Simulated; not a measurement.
# Dielectric response of CaF2 (111) films

How well do thin fluorite CaF2 (111) films screen a perpendicular field?

Method: plane-wave DFT, PBE, built-in PAW, in the first sound run; inputs show where later runs differ.

**What experiment says.**

“Microwave characterisation of CaF2 at cryogenic temperatures using a dielectric resonator technique” (2012, arxiv:1209.0110) reports for CaF2, fluorite, by TE011 dielectric resonator (Bridgman-grown crystal machined into a cylinder, 15 K): static dielectric constant (real relative permittivity at 29.25 GHz, 15 K) 6.483 ± 0.026 [Microwave value at 29.25 GHz; abstract gives 6.484 at 15 K; uncertainty dominated by …].

This is a report of a sequence of runs, with most program output left out.

## (1) Set-up

The cell holds 6 atoms: 4 F and 2 Ca. Its edges and angles: a = 3.861 Å, b = 3.861 Å, c = 22.728 Å, α = 90.0°, β = 90.0°, γ = 120.0°. It derives from CaF2 (fluorite CaF2). Vacuum lies along c.

## (2) Relaxing the slab, 6 atoms, units 2

The structure is relaxed first, because levels and dipoles at a surface follow the positions of the outer atoms.

Contents of input.yaml:

```yaml
crystal:
  lattice:
    - [3.86080303, 0.0, 0.0]
    - [-1.93040151, 3.3435535, 0.0]
    - [0.0, 0.0, 22.7284987047]
  atoms:
    - { symbol: F, position: [0.66666667, 0.33333333, 0.3959786397] }
    - { symbol: Ca, position: [0.33333333, 0.66666667, 0.4306524265] }
    - { symbol: F, position: [0.0, 0.0, 0.4653262132] }
    - { symbol: F, position: [0.33333333, 0.66666667, 0.5346737868] }
    - { symbol: Ca, position: [0.0, 0.0, 0.5693475735] }
    - { symbol: F, position: [0.66666667, 0.33333333, 0.6040213603] }
kpoints:
  mp_grid: { grid: [12, 12, 1] }
hamiltonian:
  xc: pbe
scf:
  occupations: { method: fixed }
  convergence: { dr2_threshold: 1.0e-09 }
efield:
  axis: 3
  dipole_correction: true
  ramp_position: 0.97
  ramp_width: 0.06
relax:
  f_tol: 0.003
  max_steps: 100
output:
  eigenvalues: true
  write_potential: true
  write_density: true
  volumetric_format: npy
```

Command:

```console
> dft run input.yaml --threads 4 --pin off --max-ram 12288MiB --backend cpu --events-out ev --progress --plain --runs-dir out
```

It took 16 s on 4 threads of Arm Neoverse V1, shared host; peak memory 0.63 GiB.

Step by step:

```
step  energy less that of the first step (eV)  largest force component (eV/Å)
   1                                   0.0000                          0.1706
   2                                  -0.0093                          0.0660
   3                                  -0.0106                          0.0024
```

The run keeps the 6 symmetry operations that it works with, so distortions that break them were not tested.

The atoms that moved most (Å):

```
atom     dx     dy      dz  length
  F6  0.000  0.000   0.055   0.055
  F1  0.000  0.000  -0.055   0.055
 Ca5  0.000  0.000   0.015   0.015
 Ca2  0.000  0.000  -0.015   0.015
  F4  0.000  0.000  -0.014   0.014
  F3  0.000  0.000   0.014   0.014
```

The relaxed structure:

```cif
data_structure
_symmetry_space_group_name_H-M 'P 1'
_symmetry_Int_Tables_number 1
_cell_length_a 3.8608
_cell_length_b 3.8608
_cell_length_c 22.7285
_cell_angle_alpha 90.000
_cell_angle_beta 90.000
_cell_angle_gamma 120.000
_cell_volume 293.40
loop_
_atom_site_label
_atom_site_type_symbol
_atom_site_fract_x
_atom_site_fract_y
_atom_site_fract_z
_atom_site_occupancy
F1 F 0.66667 0.33333 0.39358 1
Ca2 Ca 0.33333 0.66667 0.42999 1
F3 F 0.00000 0.00000 0.46594 1
F4 F 0.33333 0.66667 0.53406 1
Ca5 Ca 0.00000 0.00000 0.57001 1
F6 F 0.66667 0.33333 0.60642 1
```

Numbers from this step:

| Property | Result |
| --- | --- |
| gap on the k-mesh | 6.617 eV |
| dipole along the normal | 8.83e-8 e·Å |
| ionisation energy, upper face | 8.105 eV |
| electron affinity, upper face | 1.488 eV |

Running mean over 3.152 Å of the planar mean; the ramp of the sawtooth is left out. Table of electron's electrostatic potential energy less the highest filled level by z:

```
z (Å)  electron's electrostatic potential energy less the highest filled level (eV)
    3                                                                          8.10
    4                                                                          8.10
    5                                                                          8.10
    6                                                                          8.09
    7                                                                          7.68
    8                                                                          4.67
    9                                                                          1.00
   10                                                                        -0.157
   11                                                                       -0.0909
   12                                                                       -0.0937
   13                                                                        -0.134
   14                                                                          1.88
   15                                                                          5.70
   16                                                                          7.96
   17                                                                          8.10
   18                                                                          8.10
   19                                                                          8.10
```

The relaxation took 3 steps and lowered the energy by 0.011 eV; the largest force on the free atoms ends at 0.0024 eV/Å.

The gap is 6.62 eV, with the valence edge 8.10 eV and the conduction edge 1.49 eV under the upper vacuum level.

## (3) Single point, 6 atoms, units 2, field 0.1 V/Å

A sawtooth potential applies the field, turning back in the middle of the vacuum. With the dipole correction the typed value is the field outside the slab. The induced dipole is small, so the SCF threshold is tight.

Contents of input.yaml:

```yaml
crystal:
  lattice:
    - [3.8608030283, -2.9e-09, 0.0]
    - [-1.9304015116, 3.3435535029, 0.0]
    - [0.0, 0.0, 22.7284987047]
  atoms:
    - { symbol: F, position: [0.6666666667, 0.3333333333, 0.3935778044] }
    - { symbol: Ca, position: [0.3333333333, 0.6666666667, 0.4299850727] }
    - { symbol: F, position: [0.0, 0.0, 0.4659356524] }
    - { symbol: F, position: [0.3333333333, 0.6666666667, 0.5340643444] }
    - { symbol: Ca, position: [0.0, 0.0, 0.5700149295] }
    - { symbol: F, position: [0.6666666667, 0.3333333333, 0.6064221966] }
kpoints:
  mp_grid: { grid: [12, 12, 1] }
hamiltonian:
  xc: pbe
scf:
  occupations: { method: fixed }
  convergence: { dr2_threshold: 1.0e-10 }
efield:
  axis: 3
  dipole_correction: true
  ramp_position: 0.9422
  ramp_width: 0.1155
  amplitude: 0.1
output:
  write_potential: true
  write_density: true
  volumetric_format: npy
```

Elapsed: 6.1 s, on 4 threads; peak memory 0.6 GiB.

This step gave:

```
gap on the k-mesh       : 6.496 eV
dipole along the normal : 0.02678 e·Å
```

The dipole is 0.0268 e·Å, and the gap on the mesh 6.496 eV.

## (4) Atoms held, 6 atoms, units 2, field -0.1 V/Å

Edit input.yaml of step 3 so:

```diff
@@ -24,3 +24,3 @@
   ramp_width: 0.1155
-  amplitude: 0.1
+  amplitude: -0.1
 output:
```

Wall time 6 s (4 threads); peak memory 0.6 GiB.

The dipole is -0.0268 e·Å, and the gap on the mesh 6.496 eV.

## (5) Response with the atoms held, 6 atoms, units 2

This step: plane-wave DFT, PBE, built-in PAW; response to a field along the normal, atoms held.

The two fields give this film's response with the atoms held: the electronic part.

This step gave:

- equivalent conductor thickness p/(ε₀AE): 3.754 Å
- distance between the outer atoms: 4.838 Å
- thickness: 6.305 Å

Local field over the applied field, running mean. From the potentials at -0.1 and 0.1 V/Å; running mean over 3.152 Å, taken twice. The local field over applied field by z:

```
z (Å)  local field over applied field
 3.98                           0.911
 4.40                           0.995
 4.83                           0.996
 5.11                           0.992
 5.54                           0.981
 5.97                           0.962
 6.39                           0.933
 6.82                           0.892
 7.10                           0.859
 7.53                           0.800
 7.95                           0.735
 8.38                           0.668
 8.81                           0.604
 9.23                           0.549
 9.52                           0.518
 9.94                           0.482
10.37                           0.457
10.80                           0.442
11.22                           0.435
11.51                           0.435
11.93                           0.442
12.36                           0.457
12.78                           0.482
13.21                           0.518
13.49                           0.549
13.92                           0.604
14.35                           0.668
14.77                           0.735
15.20                           0.800
15.63                           0.859
15.91                           0.892
16.34                           0.933
16.76                           0.962
17.19                           0.981
17.61                           0.992
17.90                           0.996
18.32                           0.995
18.75                           0.910
```

Electrons, planar mean, per unit field. Induced electron density against z:

```
z (Å)  induced electron density (e/Å³ per V/Å)
 3.98                                   1.6e-7
 4.40                                   4.1e-7
 4.83                                   1.3e-6
 5.11                                   2.8e-6
 5.54                                   9.0e-6
 5.97                                   2.7e-5
 6.39                                   7.7e-5
 6.82                                   2.1e-4
 7.10                                   4.0e-4
 7.53                                   9.4e-4
 7.95                                  0.00190
 8.38                                  0.00241
 8.81                                   9.3e-4
 9.23                                  0.00160
 9.52                                   6.2e-5
 9.94                                  -2.4e-5
10.37                                 -0.00178
10.80                                   3.4e-4
11.22                                  -1.8e-4
11.51                                   1.8e-4
11.93                                  -3.4e-4
12.36                                  0.00178
12.78                                   2.5e-5
13.21                                  -6.2e-5
13.49                                 -0.00160
13.92                                  -9.2e-4
14.35                                 -0.00241
14.77                                 -0.00190
15.20                                  -9.4e-4
15.63                                  -4.0e-4
15.91                                  -2.1e-4
16.34                                  -7.7e-5
16.76                                  -2.7e-5
17.19                                  -9.0e-6
17.61                                  -2.8e-6
17.90                                  -1.3e-6
18.32                                  -4.1e-7
18.75                                  -1.6e-7
```

By hand: between -0.1 and 0.1 V/Å the dipole changes by 0.05356 e·Å, a slope of 0.2678 e·Å²/V. A perfect conductor of thickness t has p = ε₀AEt, so t = 180.95 × 0.2678 / 12.909 = 3.75 Å (e/ε₀ = 180.95 V·Å, A in Å²).

The induced dipole is that of a conductor 3.75 Å thick.

## (6) Field on, atoms free, 6 atoms, field 0.05 V/Å

This step: plane-wave DFT, PBE, built-in PAW.

Now the atoms may follow the field. A weak field makes forces of meV/Å to tens of meV/Å, so the force tolerance is set well below the usual one.

Edit input.yaml of step 4 so:

```diff
@@ -22,5 +22,8 @@
   dipole_correction: true
-  ramp_position: 0.9422
-  ramp_width: 0.1155
-  amplitude: -0.1
+  ramp_position: 0.97
+  ramp_width: 0.06
+  amplitude: 0.05
+relax:
+  f_tol: 0.0006
+  max_steps: 70
 output:
```

Elapsed: 15 s, on 4 threads; peak memory 0.58 GiB.

Hardly anything moved in the relaxation; the energy changed by under 0.2 meV an atom.

Numbers from this step:

```
gap on the k-mesh       : 6.611 eV
dipole along the normal : 0.02242 e·Å
```

The relaxation took 5 steps and lowered the energy by 2.3e-4 eV; the largest force on the free atoms ends at 2.1e-4 eV/Å.

The dipole is 0.0224 e·Å, and the gap on the mesh 6.611 eV.

## (7) Field on, atoms free, 6 atoms, field -0.05 V/Å

The opposite sign, again from the field-free geometry; the difference of the two cancels what relaxes without a field.

Edit input.yaml of step 6 so:

```diff
@@ -24,3 +24,3 @@
   ramp_width: 0.06
-  amplitude: 0.05
+  amplitude: -0.05
 relax:
```

Wall time 15 s (4 threads); peak memory 0.58 GiB; 59 s of CPU time.

Hardly anything moved in the relaxation; the energy changed by under 0.2 meV an atom.

The relaxation took 5 steps and lowered the energy by 2.3e-4 eV; the largest force on the free atoms ends at 2.1e-4 eV/Å.

The dipole is -0.0224 e·Å, and the gap on the mesh 6.611 eV.

## (8) Response with the atoms relaxed, 6 atoms, units 2

This step: plane-wave DFT, PBE, built-in PAW; response to a field along the normal, atoms relaxed.

The two relaxed runs give the static response.

This step gave:

```yaml
equivalent_conductor_thickness_p_eps_0ae: 6.286 Å
distance_between_the_outer_atoms: 4.840 Å
```

Local field over the applied field, running mean. From the potentials at -0.05 and 0.05 V/Å; running mean over 3.152 Å, taken twice. Table of local field over applied field by z:

z (Å), local field over applied field and a bar:
```
     3.98      1.000 ##############################
     4.40      0.998 ##############################
     4.83      0.995 ##############################
     5.11      0.987 ##############################
     5.54      0.958 #############################
     5.97      0.942 ############################
     6.39      0.934 ############################
     6.82      0.868 ##########################
     7.10      0.790 #######################
     7.53      0.660 ###################
     7.95      0.539 ###############
     8.38      0.435 ############
     8.81      0.351 #########
     9.23      0.233 #####
     9.52      0.147 ###
     9.94      0.084 
    10.37      0.070 
    10.80      0.072 
    11.22      0.082 
    11.51      0.082 
    11.93      0.072 
    12.36      0.070 
    12.78      0.084 
    13.21      0.147 ###
    13.49      0.233 #####
    13.92      0.351 #########
    14.35      0.435 ############
    14.77      0.539 ###############
    15.20      0.660 ###################
    15.63      0.790 #######################
    15.91      0.868 ##########################
    16.34      0.934 ############################
    16.76      0.942 ############################
    17.19      0.958 #############################
    17.61      0.987 ##############################
    17.90      0.995 ##############################
    18.32      0.998 ##############################
    18.75      1.000 ##############################
```

The induced dipole is that of a conductor 6.29 Å thick.

## (9) Relaxation, 9 atoms, units 3

This step: plane-wave DFT, PBE, built-in PAW.

System of this step: CaF2 (111), 3 units. The cell holds 9 atoms: 6 F and 3 Ca. Its edges and angles: a = 3.861 Å, b = 3.861 Å, c = 25.881 Å, α = 90.0°, β = 90.0°, γ = 120.0°. It derives from CaF2 (fluorite CaF2). Vacuum lies along c.

The next thickness, treated alike, so that differences show the interior and the faces cancel.

Contents of input.yaml:

```yaml
crystal:
  lattice:
    - [3.86080303, 0.0, 0.0]
    - [-1.93040151, 3.3435535, 0.0]
    - [0.0, 0.0, 25.8808311744]
  atoms:
    - { symbol: F, position: [0.66666667, 0.33333333, 0.3477477187] }
    - { symbol: Ca, position: [0.33333333, 0.66666667, 0.378198175] }
    - { symbol: F, position: [0.0, 0.0, 0.4086486312] }
    - { symbol: F, position: [0.33333333, 0.66666667, 0.4695495437] }
    - { symbol: Ca, position: [0.0, 0.0, 0.5] }
    - { symbol: F, position: [0.66666667, 0.33333333, 0.5304504563] }
    - { symbol: F, position: [0.0, 0.0, 0.5913513688] }
    - { symbol: Ca, position: [0.66666667, 0.33333333, 0.621801825] }
    - { symbol: F, position: [0.33333333, 0.66666667, 0.6522522813] }
kpoints:
  mp_grid: { grid: [12, 12, 1] }
hamiltonian:
  xc: pbe
scf:
  occupations: { method: fixed }
  convergence: { dr2_threshold: 1.0e-09 }
efield:
  axis: 3
  dipole_correction: true
  ramp_position: 0.97
  ramp_width: 0.06
relax:
  f_tol: 0.003
  max_steps: 100
output:
  eigenvalues: true
  write_potential: true
  write_density: true
  volumetric_format: npy
  elf: true
```

Wall time 40 s (4 threads); peak memory 0.81 GiB; 2.6 min of CPU time.

The steps of the relaxation:

```
step  energy less that of the first step (eV)  largest force component (eV/Å)
   1                                   0.0000                          0.1692
   2                                  -0.0127                          0.0634
   3                                  -0.0143                          0.0195
   4                                  -0.0145                          0.0080
   5                                  -0.0145                          0.0011
```

The run keeps the 6 symmetry operations that it works with, so distortions that break them were not tested.

The atoms that moved most (Å):

```
atom     dx     dy      dz  length
  F9  0.000  0.000   0.087   0.087
  F1  0.000  0.000  -0.087   0.087
 Ca2  0.000  0.000  -0.046   0.046
 Ca8  0.000  0.000   0.046   0.046
  F4  0.000  0.000  -0.026   0.026
  F6  0.000  0.000   0.026   0.026
  F7  0.000  0.000   0.022   0.022
  F3  0.000  0.000  -0.022   0.022
```

The relaxation took 5 steps and lowered the energy by 0.014 eV; the largest force on the free atoms ends at 0.0011 eV/Å.

The gap is 6.70 eV, with the valence edge 8.13 eV and the conduction edge 1.43 eV under the upper vacuum level.

## (10) Single point, 9 atoms, units 3, field 0.1 V/Å

Contents of input.yaml:

```yaml
crystal:
  lattice:
    - [3.8608030283, -2.9e-09, 0.0]
    - [-1.9304015116, 3.3435535029, 0.0]
    - [0.0, 0.0, 25.8808311744]
  atoms:
    - { symbol: F, position: [0.6666666667, 0.3333333333, 0.3443817003] }
    - { symbol: Ca, position: [0.3333333333, 0.6666666667, 0.3764016717] }
    - { symbol: F, position: [0.0, 0.0, 0.4077834708] }
    - { symbol: F, position: [0.3333333333, 0.6666666667, 0.4685589509] }
    - { symbol: Ca, position: [0.0, 0.0, 0.5000000001] }
    - { symbol: F, position: [0.6666666667, 0.3333333333, 0.5314410487] }
    - { symbol: F, position: [0.0, 0.0, 0.5922165295] }
    - { symbol: Ca, position: [0.6666666667, 0.3333333333, 0.6235983281] }
    - { symbol: F, position: [0.3333333333, 0.6666666667, 0.6556182999] }
kpoints:
  mp_grid: { grid: [12, 12, 1] }
hamiltonian:
  xc: pbe
scf:
  occupations: { method: fixed }
  convergence: { dr2_threshold: 1.0e-10 }
efield:
  axis: 3
  dipole_correction: true
  ramp_position: 0.9505
  ramp_width: 0.099
  amplitude: 0.1
output:
  write_potential: true
  write_density: true
  volumetric_format: npy
```

It took 11 s on 4 threads; peak memory 0.8 GiB; 43 s of CPU time.

The dipole is 0.0396 e·Å, and the gap on the mesh 6.397 eV.

## (11) Atoms held, 9 atoms, units 3, field -0.1 V/Å

Edit input.yaml of step 10 so:

```diff
@@ -27,3 +27,3 @@
   ramp_width: 0.099
-  amplitude: 0.1
+  amplitude: -0.1
 output:
```

Wall time 11 s (4 threads); peak memory 0.8 GiB.

The dipole is -0.0396 e·Å, and the gap on the mesh 6.397 eV.

## (12) Response with the atoms held, 9 atoms, units 3

This step: plane-wave DFT, PBE, built-in PAW; response to a field along the normal, atoms held.

Local field over the applied field, running mean. From the potentials at -0.1 and 0.1 V/Å; running mean over 3.152 Å, taken twice. Table of local field over applied field by z:

```
z (Å)  local field over applied field
    5                           0.993
    6                           0.959
    7                           0.867
    8                           0.723
    9                           0.575
   10                           0.479
   11                           0.442
   12                           0.437
   13                           0.438
   14                           0.437
   15                           0.444
   16                           0.487
   17                           0.591
   18                           0.742
   19                           0.881
   20                           0.965
   21                           0.995
```

The induced dipole is that of a conductor 5.55 Å thick.

(Continued in part 2 of 3.)

[Logs are printed without paths, hosts, clocks, repeated set-up lines and the standing remarks that a program may print on its own settings, such as how far it seeks lower states.]

[Hosts, paths, dates, database ids (printed as entryN), source tags and the programs' standing remarks are cut or masked in the printed files.]

[Maps of the electrostatic potential energy from the program leave out the sawtooth potential of an applied field or a dipole correction, so their vacuum need not be flat; planar profiles and work functions include it.]
